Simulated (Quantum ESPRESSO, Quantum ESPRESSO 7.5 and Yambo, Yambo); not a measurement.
## Excitons of BN (P6_3mc) on ever denser meshes

How far does the k mesh set the exciton binding of BN (P6_3mc)?

Calculated with Quantum ESPRESSO 7.5 and Yambo 5.3.0; PBE and many-body steps on it, plane waves.

The database entry behind the starting cell has ideal inner coordinates that were not refined, so it need not match the best structure at ambient conditions.

## Step 1: Set-up

It takes space group P6_3mc (No. 186, hexagonal). Conventional cell: a = 2.536 Å, b = 2.536 Å, c = 4.199 Å, α = 90.00°, β = 90.00°, γ = 120.00°. B has 4 N at 1.56 to 1.57 Å nearest. Nearest to N lie 4 B at 1.56 to 1.57 Å. Farther neighbours and most contacts between anions are not listed.

The cell and positions come from the Crystallography Open Database and are kept as given unless a step says otherwise. This is not the form that BN usually takes at ambient conditions.

## Step 2: Empty states on the mesh, 6×6×4 mesh, 61 bands

This step: Quantum ESPRESSO 7.5; DFT, PBE, plane waves, norm-conserving pseudopotentials.

The sums over transitions need many empty states on a uniform mesh; this step solves for them.

Contents of pw.in:

```
&control
  calculation = 'nscf'
  prefix = 'x'
  outdir = 'o'
  pseudo_dir = 'pseudo'
/
&system
  ibrav = 0
  nat = 4
  ntyp = 2
  ecutwfc = 72.0
  nbnd = 61
  force_symmorphic = .true.
/
&electrons
  conv_thr = 1e-9
  electron_maxstep = 80
  diago_full_acc = .true.
  diago_thr_init = 5e-6
/
ATOMIC_SPECIES
  B 10.81 B.upf
  N 14.007 N.upf
CELL_PARAMETERS angstrom
  2.5360000000 -0.0000000000 0.0000000000
  -1.2680000000 2.1962404240 0.0000000000
  0.0000000000 0.0000000000 4.1990000000
ATOMIC_POSITIONS crystal
  B 0.6666666667 0.3333333333 0.0000000000
  B 0.3333333333 0.6666666667 0.5000000000
  N 0.6666666667 0.3333333333 0.3750000000
  N 0.3333333333 0.6666666667 0.8750000000
K_POINTS automatic
  6 6 4 0 0 0
```

Launch:

```bash
$ OMP_NUM_THREADS=1 mpirun -n 4 pw.x -nk 4 -in pw.in > pw.out
```

The log of the run:

```text
Program PWSCF v.7.5 starts

     This program is part of the open-source Quantum ESPRESSO suite
     for quantum simulation of materials; please cite
         "P. Giannozzi et al., J. Phys.:Condens. Matter 21 395502 (2009);
         "P. Giannozzi et al., J. Phys.:Condens. Matter 29 465901 (2017);
         "P. Giannozzi et al., J. Chem. Phys. 152 154105 (2020);
     in publications or presentations arising from this work. More details at

     Atomic positions and unit cell read from directory:
     o/x.save/

     Message from routine setup:
[...]
k = 0.0000 0.0000-0.3020 (  1642 PWs)   bands (ev):

[...]
78.4227  78.4227  78.4227  78.4227  82.4444  82.4444  85.6577  85.6577
    85.6577  85.6577  85.6747  85.6747  88.9485  88.9485  89.8075  89.8075
    89.8075  89.8075  94.2149  94.2149  99.4580

          k = 0.0000 0.1925 0.0000 (  1653 PWs)   bands (ev):

     [... further k-points ...]

     highest occupied, lowest unoccupied level (ev):    11.4677   16.7478

     XML data file, pseudopotentials, collected wavefunctions

=------------------------------------------------------------------------------=
   JOB DONE.
=------------------------------------------------------------------------------=
```

It took 4.2 s on 4 MPI ranks of Arm Neoverse V1, shared host; peak memory 0.2 GiB.

This step gave:

| Quantity | Value |
| --- | --- |
| gap | 5.280 eV |
| k of the valence top | 0, 0, 0 |
| k of the conduction bottom | 0.3333, 0.3333, 0 |
| least direct gap | 8.451 eV |
| k points computed | 24 |
| lowest point of the top converged band, above the valence top | 82.9174 eV |

On this mesh the gap is 5.280 eV.

The density comes from a self-consistent run that is not shown.

## Step 3: Conversion and set-up

This step: Yambo 5.3.0; conversion and set-up on PBE, plane waves, norm-conserving pseudopotentials.

The states are converted to the many-body program's format and the q mesh is built.

Launch:

```bash
$ (cd o/x.save; p2y > p2y.log; mv SAVE ../..); yambo > setup.log
```

The log of the run:

```text
 Yambo, version 5.3.0

 [02] CORE Variables Setup
 =========================

  [02.01] Unit cells
  ==================

  Cell kind             :  HCP
  Atoms in the cell     :  B  N
  number of B  atoms    :  2
  number of N  atoms    :  2

  List of atomic masses
  Mass of B     :  10.81000
  Mass of N     :  14.00700

  List of atomic coordinates    : [cc]
  B1       :  2.396173  1.383431  0.000000  order 1
  B2       : -0.23962E-09   2.7669       3.9675      order 2
  N1       :  2.396173  1.383431  2.975610  order 3
[...]
Q [ 1]         [rlu]:  0.000000  0.000000  0.000000
 Q [ 2]         [rlu]:  0.000000  0.000000  0.250000
 Q [ 3]         [rlu]:  0.000000  0.000000 -0.500000
[...]
Q [ 8]         [rlu]:  0.29047E-16  0.33333      0.25000
 Q [ 9]         [rlu]:  0.29047E-16  0.33333     -0.50000
 Q [10]         [rlu]: -0.43571E-16 -0.50000       0.0000
     [... 12 further rows ...]
 Q [23]         [rlu]: -0.29047E-16 -0.33333      0.25000
 Q [24]         [rlu]: -0.166667 -0.333333  0.250000

  [03.01] X indexes
  =================

   [03.01.01] Sigma indexes
   ========================

 [06] Game Over & Game summary
```

## Step 4: Screening and self-energy, 6×6×4 mesh, 61 bands, screening to 163.3 eV

G0W0 replaces the xc potential by the self-energy, built once from these orbitals. Only a window of levels is corrected, while the sums run over the empty bands that the input names.

This step: G0W0 on PBE, plane waves, norm-conserving pseudopotentials.

Contents of gw1.in:

```
HF_and_locXC
gw0
dyson
ppa
em1d
rim_cut
RandQpts= 1000000
RandGvec= 1 RL
EXXRLvcs= 72 Ry
VXCRLvcs= 288 Ry
Chimod= "HARTREE"
% BndsRnXp
 1 | 61 |
%
NGsBlkXp= 12 Ry
% LongDrXp
 1 | 1 | 1 |
%
% GbndRnge
 1 | 61 |
%
DysSolver= "n"
ExtendOut
PPAPntXp= 27.21138 eV
% QPkrange
 1 | 1 | 7 | 10 |
 19 | 19 | 7 | 10 |
 4 | 4 | 7 | 10 |
%
```

Launch:

```bash
$ OMP_NUM_THREADS=1 mpirun -n 4 yambo -F gw1.in -J gw1 -C gw1 > gw1.log
```

The log of the run:

```text
 Yambo, version 5.3.0

 [02] CORE Variables Setup
 =========================

  [... cell, symmetries and grids as in the set-up ...]

  [02.05] Energies & Occupations
  ==============================

  [X] === General ===
  [X] Electronic Temperature                        :  0.000000  0.000000 [eV K]
  [X] Bosonic    Temperature                        :  0.000000  0.000000 [eV K]
  [X] Finite Temperature mode                       : no
  [X] El. density                                   :  0.68414E+24 [cm-3]
[...]
QP @ state[ 2 ] b range                          :   7  10
   QP @ state[ 3 ] K range                          :  19  19
   QP @ state[ 3 ] b range                          :   7  10
   GF energies kind                                 : Perdew, Burke & Ernzerhof(X)+Perdew, Burke & Ernzerhof(C)
   GF WF`s kind                                     : Perdew, Burke & Ernzerhof(X)+Perdew, Burke & Ernzerhof(C)
   Xs energies kind                                 : Perdew, Burke & Ernzerhof(X)+Perdew, Burke & Ernzerhof(C)
   Xs WF`s kind                                     : Perdew, Burke & Ernzerhof(X)+Perdew, Burke & Ernzerhof(C)

 [11] Game Over & Game summary
```

This step gave:

- G0W0 gap on the points computed: 6.653 eV
- starting gap on the mesh: 5.280 eV
- k of the valence top: 0, 0, 0
- k of the conduction bottom: 0.3333, 0.3333, 0
- least direct G0W0 gap on the computed points: 10.20 eV

The gap on the mesh goes from 5.28 eV to 6.65 eV, a correction of +1.37 eV.

The gap opens by 1.373 eV; the next steps shift the empty bands rigidly by 1.750 eV, the correction at the start's least direct gap.

## Step 5: Empty states on the mesh, 6×6×4 mesh, 16 bands

This step: Quantum ESPRESSO 7.5; DFT, PBE, plane waves, norm-conserving pseudopotentials.

pw.in: that of step 2 with these lines changed.

```diff
@@ -11,3 +11,3 @@
   ecutwfc = 72.0
-  nbnd = 61
+  nbnd = 16
   force_symmorphic = .true.
```

Launch:

```bash
$ OMP_NUM_THREADS=1 mpirun -n 4 pw.x -nk 4 -in pw.in > pw.out
```

The log of the run:

```text
[banner, memory and clock lines left out]
Program PWSCF v.7.5 starts

     Atomic positions and unit cell read from directory:
     o/x.save/

     Message from routine setup:
     using ibrav=0 with symmetry is DISCOURAGED, use correct ibrav instead

     G-vector sticks info

     bravais-lattice index     =            0
     lattice parameter (alat)  =       4.7923  a.u.
     unit-cell volume          =     157.8235 (a.u.)^3
     number of atoms/cell      =            4
     number of atomic types    =            2
     number of electrons       =        16.00
[...]
k = 0.0000 0.0000 0.1510 (  1623 PWs)   bands (ev):

    -8.6521  -5.9427   2.2472   9.3562   9.5957   9.5957  11.0900  11.0900
    20.4129  20.4129  20.8016  21.2070  22.8584  22.8584  23.0062  26.8683

          k = 0.0000 0.0000-0.3020 (  1642 PWs)   bands (ev):

    -7.5604  -7.5604   5.7314   5.7314  10.2867  10.2867  10.2867  10.2867
    21.1452  21.1452  21.5366  21.5366  21.5366  21.5366  24.8633  24.8633

          k = 0.0000 0.1925 0.0000 (  1653 PWs)   bands (ev):

     [... further k-points ...]

     highest occupied, lowest unoccupied level (ev):    11.4678   16.7478

     XML data file, pseudopotentials, collected wavefunctions
```

Elapsed: 1.4 s, on 4 MPI ranks; peak memory 0.05 GiB.

This step gave:

```
gap                                                           : 5.280 eV
k of the valence top                                          : 0, 0, 0
k of the conduction bottom                                    : 0.3333, 0.3333, 0
least direct gap                                              : 8.451 eV
k points computed                                             : 24
lowest point of the top converged band, above the valence top : 13.40 eV
```

On this mesh the gap is 5.280 eV.

## Step 6: Conversion and set-up

This step: Yambo 5.3.0; conversion and set-up on PBE, plane waves, norm-conserving pseudopotentials.

Launch:

```bash
$ (cd o/x.save; p2y > p2y.log; mv SAVE ../..); yambo > setup.log
```

The log of the run:

```text
 Yambo, version 5.3.0

 [02] CORE Variables Setup
 =========================

  [02.01] Unit cells
  ==================

  Cell kind             :  HCP
  Atoms in the cell     :  B  N
  number of B  atoms    :  2
  number of N  atoms    :  2

  List of atomic masses
  Mass of B     :  10.81000
  Mass of N     :  14.00700

  List of atomic coordinates    : [cc]
  B1       :  2.396173  1.383431  0.000000  order 1
  B2       : -0.23962E-09   2.7669       3.9675      order 2
  N1       :  2.396173  1.383431  2.975610  order 3
[...]
Q [ 1]         [rlu]:  0.000000  0.000000  0.000000
 Q [ 2]         [rlu]:  0.000000  0.000000  0.250000
 Q [ 3]         [rlu]:  0.000000  0.000000 -0.500000
[...]
Q [ 8]         [rlu]:  0.29047E-16  0.33333      0.25000
 Q [ 9]         [rlu]:  0.29047E-16  0.33333     -0.50000
 Q [10]         [rlu]: -0.43571E-16 -0.50000       0.0000
     [... 12 further rows ...]
 Q [23]         [rlu]: -0.29047E-16 -0.33333      0.25000
 Q [24]         [rlu]: -0.166667 -0.333333  0.250000

  [03.01] X indexes
  =================

   [03.01.01] Sigma indexes
   ========================

 [06] Game Over & Game summary
```

[end of part 1 of 5]

[Paths, hosts, dates, memory and timing lines, banners, echoed tables and standing remarks are left out of the program output.]

[Logs are printed without paths, hosts, clocks, repeated set-up lines and the standing remarks that a program may print on its own settings, such as how far it seeks lower states.]

[Runs of the session that timed out or met a known fault of the program may be left out.]

[Hosts, paths, dates, database ids (printed as entryN), source tags and the programs' standing remarks are cut or masked in the printed files.]
